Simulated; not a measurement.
Records of electronic-structure calculations.

## Relaxing ThSiO4 (I4_1/amd) (192 atoms)

The cell holds 192 atoms: 32 Th, 32 Si and 128 O. Its edges and angles: a = 14.296 Å, b = 14.296 Å, c = 12.618 Å, α = 90.0°, β = 90.0°, γ = 90.0°. It derives from ThSiO4 (I4_1/amd), repeated 2×2×2. ThSiO4, space group I4_1/amd, structure from the Crystallography Open Database, 2 x 2 x 2 conventional cells; every coordinate displaced by a Gaussian of 0.02 A; then relaxed.

| Property | Result |
| --- | --- |
| method | Kohn-Sham DFT, PBE, norm-conserving pseudopotentials, plane waves |
| program | unnamed code |
| settings of one run | cutoff 1142.88 eV, 1×1×1 k-mesh, fixed occupations, threads 16, repeats 1×1×1, PAW set nc |
| cost | 3 runs, 16 min in all on 16 threads of Arm Neoverse V1, shared host (the runs of this entry) |
| notes | One k-point samples the zone, so gaps and level spacings can miss the band edges. Spin–orbit coupling is left out, which matters for the levels of the heavy elements. |
| energy change in the relaxation | -365.4 meV/atom |
| r.m.s. displacement | 0.132 Å |
| largest displacement | 0.21 Å |
| free energy per atom | -1107.8088 eV/atom |
| density | 6.679 g/cm³ |
| pressure | 3.219 GPa |
| r.m.s. force component | 0.00128 eV/Å |
| spacing of highest filled and lowest empty level | 5.036 eV |
| wall time of the 3 DFT runs | 16 min |

Relaxation lowers the energy by 365 meV/atom and moves atoms by 0.13 Å r.m.s.; the r.m.s. force component goes from 4.0 to 0.0013 eV/Å. By the final cutoffs no bond was broken or made. From the first step to the last the energy fell by 70.160 eV, and the largest move was 0.21 Å (O134).

[Hosts, paths, dates, database ids (printed as entryN), source tags and the programs' standing remarks are cut or masked in the printed files.]
